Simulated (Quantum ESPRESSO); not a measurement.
# GaAs: band edges, effective masses and transport

Wanted: the gap, valleys, effective masses and constant-relaxation-time transport of GaAs.

Calculated with Quantum ESPRESSO 7.5; DFT PBEsol, scalar-relativistic, plane waves, GBRV ultrasoft pseudopotentials.

The experiments to compare with:

For GaAs, zincblende (commercial semi-insulating (001) wafer, relaxed), “Investigation of Radiation Effect on Structural and Optical Properties of GaAs under High-Energy Electron Irradiation” (2022, pmc:9457441) gives, by high-resolution XRD, reciprocal space mapping: lattice constant a (cubic a from (004) reciprocal space maps; peak position was aligned …) 5.653 Å [Peak position aligned to 66.049 deg for all samples, so the value is effectively fixed by …].

For GaAs, zincblende (semi-insulating GaAs(001) reference substrate, 300 K), “Evidence of valence band perturbations in GaAsN/GaAs(001): A combined variable-angle spectroscopic ellipsometry and modulated photoreflectance investigation” (2008, arxiv:0805.2212) gives, by modulated photoreflectance, low-field lineshape fit: band gap (direct gap E0 at Gamma from PR) 1.418 ± 0.005 eV.

## 1. Set-up

The structure is cubic, space group F-43m (No. 216). Conventional cell: a = 5.653 Å, b = 5.653 Å, c = 5.653 Å, α = 90.00°, β = 90.00°, γ = 90.00°. Ga has 4 As at 2.45 Å nearest. Nearest to As lie 4 Ga at 2.45 Å. Farther neighbours are not listed.

## 2. A first look on a coarse mesh

A coarse mesh with broad smearing shows cheaply whether there is a gap and how far the cell is from rest. The later settings follow from it.

Input file probe.in:

```
&control
   calculation = 'scf'
   prefix = 'x'
   outdir = './tmp'
   pseudo_dir = './pseudo'
   tprnfor = .true.
   tstress = .true.
   verbosity = 'high'
/
&system
   ibrav = 0
   nat = 2
   ntyp = 2
   ecutwfc = 45.0
   ecutrho = 270.0
   occupations = 'smearing'
   smearing = 'gaussian'
   degauss = 0.01
/
&electrons
   conv_thr = 1.0d-07
   mixing_beta = 0.7
   electron_maxstep = 100
/
ATOMIC_SPECIES
 Ga     69.7230  Ga.upf
 As     74.9216  As.upf
CELL_PARAMETERS angstrom
     0.000000000    2.826500000    2.826500000
     2.826500000    0.000000000    2.826500000
     2.826500000    2.826500000    0.000000000
ATOMIC_POSITIONS crystal
 Ga     0.000000000   0.000000000   0.000000000
 As     0.250000000   0.250000000   0.250000000
K_POINTS automatic
 6 6 6 0 0 0
```

Started as:

```sh
$ OMP_NUM_THREADS=1 mpirun -n 8 pw.x -nk 8 -in probe.in > probe.out
```

Output:

```text
Program PWSCF v.7.5

     This program is part of the open-source Quantum ESPRESSO suite
     for quantum simulation of materials; please cite
         "P. Giannozzi et al., J. Phys.:Condens. Matter 21 395502 (2009);
         "P. Giannozzi et al., J. Phys.:Condens. Matter 29 465901 (2017);
         "P. Giannozzi et al., J. Chem. Phys. 152 154105 (2020);
     in publications or presentations arising from this work. More details at

     Message from routine setup:
     using ibrav=0 with symmetry is DISCOURAGED, use correct ibrav instead

     G-vector sticks info
     --------------------
     sticks:   dense  smooth     PW     G-vecs:    dense   smooth      PW
     Sum        1069     703    211                22995    12387    2109

     Using Slab Decomposition

     bravais-lattice index     =            0
     lattice parameter (alat)  =       7.5538  a.u.
     unit-cell volume          =     304.7709 (a.u.)^3
     number of atoms/cell      =            2
     number of atomic types    =            2
     number of electrons       =        24.00
     number of Kohn-Sham states=           16
     kinetic-energy cutoff     =      45.0000  Ry
     charge density cutoff     =     270.0000  Ry
     scf convergence threshold =      1.0E-07
     mixing beta               =       0.7000
     number of iterations used =            8  plain     mixing
     Exchange-correlation= SLA  PW   PSX  PSC
                           (   1   4  10   8   0   0   0)

     celldm(1)=   7.553754  celldm(2)=   0.000000  celldm(3)=   0.000000
     celldm(4)=   0.000000  celldm(5)=   0.000000  celldm(6)=   0.000000

     crystal axes: (cart. coord. in units of alat)
               a(1) = (   0.000000   0.707107   0.707107 )
               a(2) = (   0.707107   0.000000   0.707107 )
               a(3) = (   0.707107   0.707107   0.000000 )

     reciprocal axes: (cart. coord. in units 2 pi/alat)
               b(1) = ( -0.707107  0.707107  0.707107 )
               b(2) = (  0.707107 -0.707107  0.707107 )
               b(3) = (  0.707107  0.707107 -0.707107 )

     PseudoPot. # 1 for Ga read from file:
     ./pseudo/Ga.upf
     Pseudo is Ultrasoft + core correction, Zval = 19.0
     Using radial grid of  871 points,  6 beta functions with:
                l(1) =   0
                l(2) =   0
                l(3) =   1
                l(4) =   1
                l(5) =   2
                l(6) =   2
     Q(r) pseudized with  8 coefficients,  rinner =    1.250   1.250   1.250
                                                       1.250   1.250

     PseudoPot. # 2 for As read from file:
     ./pseudo/As.upf
     Pseudo is Ultrasoft + core correction, Zval =  5.0
     Using radial grid of  875 points,  6 beta functions with:
                l(1) =   0
                l(2) =   0
                l(3) =   1
                l(4) =   1
                l(5) =   2
                l(6) =   2
     Q(r) pseudized with  8 coefficients,  rinner =    1.300   1.300   1.300
                                                       1.300   1.300

     atomic species   valence    mass     pseudopotential
     Ga               19.00    69.72300     Ga( 1.00)
     As                5.00    74.92160     As( 1.00)

     24 Sym. Ops. (no inversion) found

                                    s                        frac. trans.

      isym =  1     identity

 cryst.   s( 1) = (     1          0          0      )
                  (     0          1          0      )
                  (     0          0          1      )

 cart.    s( 1) = (  1.0000000 -0.0000000  0.0000000 )
                  ( -0.0000000  1.0000000  0.0000000 )
                  ( -0.0000000  0.0000000  1.0000000 )

      isym =  2     180 deg rotation - cart. axis [0,0,1]

 cryst.   s( 2) = (     0          1         -1      )
                  (     1          0         -1      )
                  (     0          0         -1      )

 cart.    s( 2) = ( -1.0000000  0.0000000  0.0000000 )
                  (  0.0000000 -1.0000000  0.0000000 )
                  (  0.0000000 -0.0000000  1.0000000 )

      isym =  3     180 deg rotation - cart. axis [0,1,0]

 cryst.   s( 3) = (     0         -1          1      )
                  (     0         -1          0      )
                  (     1         -1          0      )

 cart.    s( 3) = ( -1.0000000 -0.0000000 -0.0000000 )
                  (  0.0000000  1.0000000 -0.0000000 )
                  (  0.0000000  0.0000000 -1.0000000 )

      isym =  4     180 deg rotation - cart. axis [1,0,0]

 cryst.   s( 4) = (    -1          0          0      )
                  (    -1          0          1      )
                  (    -1          1          0      )

 cart.    s( 4) = (  1.0000000  0.0000000 -0.0000000 )
                  ( -0.0000000 -1.0000000 -0.0000000 )
                  ( -0.0000000 -0.0000000 -1.0000000 )

      isym =  5     120 deg rotation - cart. axis [-1,-1,-1]

 cryst.   s( 5) = (     0          0          1      )
[...]
cart.    s( 5) = (  0.0000000  1.0000000 -0.0000000 )
[...]
isym =  6     120 deg rotation - cart. axis [-1,1,1]

 cryst.   s( 6) = (     1         -1          0      )
[...]
cart.    s( 6) = ( -0.0000000 -1.0000000 -0.0000000 )
[...]
isym =  7     120 deg rotation - cart. axis [1,1,-1]

 cryst.   s( 7) = (    -1          1          0      )
[...]
cart.    s( 7) = ( -0.0000000  1.0000000  0.0000000 )
[...]
isym =  8     120 deg rotation - cart. axis [1,-1,1]

 cryst.   s( 8) = (     0          0         -1      )
[...]
cart.    s( 8) = (  0.0000000 -1.0000000  0.0000000 )
[...]
isym =  9     120 deg rotation - cart. axis [1,1,1]

 cryst.   s( 9) = (     0          1          0      )
[...]
cart.    s( 9) = ( -0.0000000  0.0000000  1.0000000 )
[...]
isym = 10     120 deg rotation - cart. axis [-1,1,-1]

 cryst.   s(10) = (    -1          0          1      )
[...]
cart.    s(10) = (  0.0000000 -0.0000000  1.0000000 )
[...]
isym = 11     120 deg rotation - cart. axis [1,-1,-1]

 cryst.   s(11) = (     1          0         -1      )
[...]
cart.    s(11) = (  0.0000000  0.0000000 -1.0000000 )
[...]
isym = 12     120 deg rotation - cart. axis [-1,-1,1]

 cryst.   s(12) = (     0         -1          0      )
[...]
-86.9675 -86.9670 -86.9670  -7.6038  -7.5742  -7.5742  -7.4998  -7.4998
    -5.2679   4.4285   6.7858   6.7858   8.7480  11.4151  11.4151  11.7893

     occupation numbers
     1.0000   1.0000   1.0000   1.0000   1.0000   1.0000   1.0000   1.0000
     1.0000   1.0000   1.0000   1.0000   0.0000   0.0000   0.0000   0.0000

          k = 0.2357 0.2357-0.2357 (  1540 PWs)   bands (ev):

   -86.9677 -86.9671 -86.9671  -7.6444  -7.5642  -7.5642  -7.4979  -7.4979
    -4.4334   1.7522   6.2373   6.2373   8.3143  11.8232  11.8232  14.3253

     occupation numbers
     1.0000   1.0000   1.0000   1.0000   1.0000   1.0000   1.0000   1.0000
     1.0000   1.0000   1.0000   1.0000   0.0000   0.0000   0.0000   0.0000

          k =-0.3536-0.3536 0.3536 (  1538 PWs)   bands (ev):

   -86.9674 -86.9672 -86.9672  -7.6626  -7.5605  -7.5605  -7.4955  -7.4955
    -3.8088   0.4831   6.0220   6.0220   8.0939  11.7535  11.7535  14.7742

     occupation numbers
     1.0000   1.0000   1.0000   1.0000   1.0000   1.0000   1.0000   1.0000
     1.0000   1.0000   1.0000   1.0000   0.0000   0.0000   0.0000   0.0000

          k = 0.2357 0.0000-0.0000 (  1531 PWs)   bands (ev):

[...]
occupation numbers
[...]
k = 0.3536 0.1179-0.1179 (  1549 PWs)   bands (ev):

[...]
occupation numbers
[...]
k =-0.2357-0.4714 0.4714 (  1555 PWs)   bands (ev):

[...]
occupation numbers
[...]
k =-0.1179-0.3536 0.3536 (  1557 PWs)   bands (ev):

[...]
occupation numbers
[...]
k = 0.0000-0.2357 0.2357 (  1558 PWs)   bands (ev):

[...]
occupation numbers
[...]
k = 0.4714 0.0000-0.0000 (  1552 PWs)   bands (ev):

[...]
occupation numbers
[...]
k =-0.1179-0.5893 0.5893 (  1553 PWs)   bands (ev):

[...]
occupation numbers
[...]
k =-0.0000-0.4714 0.4714 (  1550 PWs)   bands (ev):

[...]
occupation numbers
[...]
k =-0.7071 0.0000 0.0000 (  1588 PWs)   bands (ev):

[...]
occupation numbers
[...]
k =-0.2357-0.4714 0.7071 (  1564 PWs)   bands (ev):

[...]
occupation numbers
[...]
k =-0.1179-0.3536 0.5893 (  1556 PWs)   bands (ev):

   -86.9676 -86.9675 -86.9674  -7.6759  -7.5520  -7.5404  -7.5078  -7.4957
    -3.2542   0.6384   3.4674   4.6844  10.7278  11.4373  13.3253  14.5191

     occupation numbers
     1.0000   1.0000   1.0000   1.0000   1.0000   1.0000   1.0000   1.0000
     1.0000   1.0000   1.0000   1.0000   0.0000   0.0000   0.0000   0.0000

          k =-0.7071 0.2357 0.0000 (  1558 PWs)   bands (ev):

   -86.9676 -86.9676 -86.9673  -7.6849  -7.5437  -7.5342  -7.5150  -7.4920
    -3.0189   0.4494   3.7880   3.9281  10.3499  10.5624  14.2314  14.5240

     occupation numbers
     1.0000   1.0000   1.0000   1.0000   1.0000   1.0000   1.0000   1.0000
     1.0000   1.0000   1.0000   1.0000   0.0000   0.0000   0.0000   0.0000

     the Fermi energy is     7.4151 ev

!    total energy              =    -455.01945922 Ry
     estimated scf accuracy    <       0.00000003 Ry
     smearing contrib. (-TS)   =      -0.00000574 Ry
     internal energy E=F+TS    =    -455.01945348 Ry

     The total energy is F=E-TS. E is the sum of the following terms:
     one-electron contribution =    -407.06185046 Ry
     hartree contribution      =     211.28360895 Ry
     xc contribution           =     -79.31116913 Ry
     ewald contribution        =    -179.93004284 Ry

     convergence has been achieved in  10 iterations

     Forces acting on atoms (cartesian axes, Ry/au):

     atom    1 type  1   force =    -0.00000000    0.00000000   -0.00000000
     atom    2 type  2   force =     0.00000000   -0.00000000    0.00000000
     The non-local contrib.  to forces
     atom    1 type  1   force =     0.00000000    0.00000000    0.00000000
     atom    2 type  2   force =    -0.00000000   -0.00000000   -0.00000000
     The ionic contribution  to forces
     atom    1 type  1   force =    -0.00000000   -0.00000000   -0.00000000
     atom    2 type  2   force =    -0.00000000   -0.00000000   -0.00000000
     The local contribution  to forces
     atom    1 type  1   force =     0.00000000    0.00000000    0.00000000
     atom    2 type  2   force =    -0.00000000    0.00000000   -0.00000000
     The core correction contribution to forces
     atom    1 type  1   force =     0.00000000   -0.00000000   -0.00000000
     atom    2 type  2   force =    -0.00000000    0.00000000    0.00000000
     The Hubbard contrib.    to forces
     atom    1 type  1   force =     0.00000000    0.00000000    0.00000000
     atom    2 type  2   force =     0.00000000    0.00000000    0.00000000
     The SCF correction term to forces
     atom    1 type  1   force =    -0.00000000   -0.00000000   -0.00000000
     atom    2 type  2   force =     0.00000000   -0.00000000   -0.00000000

     Total force =     0.000000     Total SCF correction =     0.000000

     Computing stress (Cartesian axis) and pressure

          total   stress  (Ry/bohr**3)                   (kbar)     P=       -2.73
  -0.00001855  -0.00000000  -0.00000000           -2.73       -0.00       -0.00
  -0.00000000  -0.00001855  -0.00000000           -0.00       -2.73       -0.00
  -0.00000000  -0.00000000  -0.00001855           -0.00       -0.00       -2.73

     kinetic stress (kbar)   8756.93     -0.00      0.00
                               -0.00   8756.93     -0.00
                               -0.00     -0.00   8756.93

     local   stress (kbar)  -7904.98     -0.00      0.00
                               -0.00  -7904.98     -0.00
                                0.00     -0.00  -7904.98

     nonloc. stress (kbar)   1410.97      0.00     -0.00
                                0.00   1410.97      0.00
                               -0.00      0.00   1410.97

     hartree stress (kbar)  33993.72      0.00     -0.00
                                0.00  33993.72      0.00
                               -0.00      0.00  33993.72

     exc-cor stress (kbar)   9903.72      0.00     -0.00
                                0.00   9903.72     -0.00
                               -0.00     -0.00   9903.72

     corecor stress (kbar) -17213.88     -0.00      0.00
                               -0.00 -17213.88     -0.00
                                0.00     -0.00 -17213.88

     ewald   stress (kbar) -28949.20      0.00      0.00
                                0.00 -28949.20      0.00
                                0.00      0.00 -28949.20

     hubbard stress (kbar)      0.00      0.00      0.00
                                0.00      0.00      0.00
                                0.00      0.00      0.00

     DFT-D   stress (kbar)      0.00      0.00      0.00
[...]
XDM     stress (kbar)      0.00      0.00      0.00
[...]
dft-nl  stress (kbar)      0.00      0.00      0.00
                                0.00      0.00      0.00
                                0.00      0.00      0.00

     TS-vdW  stress (kbar)      0.00      0.00      0.00
                                0.00      0.00      0.00
                                0.00      0.00      0.00

     MDB     stress (kbar)      0.00      0.00      0.00
                                0.00      0.00      0.00
                                0.00      0.00      0.00

     3D-RISM stress (kbar)      0.00      0.00      0.00
                                0.00      0.00      0.00
                                0.00      0.00      0.00

     Writing all to output data dir ./tmp/x.save/ :
     XML data file, charge density, pseudopotentials, collected wavefunctions

   JOB DONE.
```

The job ended after 2.4 s (8 MPI ranks of AMD EPYC 9B45 (Zen 5), shared host; peak memory 0.08 GiB; 17 s of CPU time).

Numbers from this step:

- free energy: -6190.8551 eV
- energy per atom: -3095.4275 eV
- volume per atom: 22.58 Å³
- pressure: -0.273 GPa
- gap on the ground-state mesh: 0.4503 eV

The cell starts near rest (-0.3 GPa), and the mesh shows a gap of 0.45 eV.

(Part 1 of 6 ends here.)

[Launcher and loader lines and one remark on files are left out of these logs.]

[Logs are printed without paths, hosts, clocks, repeated set-up lines and the standing remarks that a program may print on its own settings, such as how far it seeks lower states.]

[Hosts, paths, dates, database ids (printed as entryN), source tags and the programs' standing remarks are cut or masked in the printed files.]
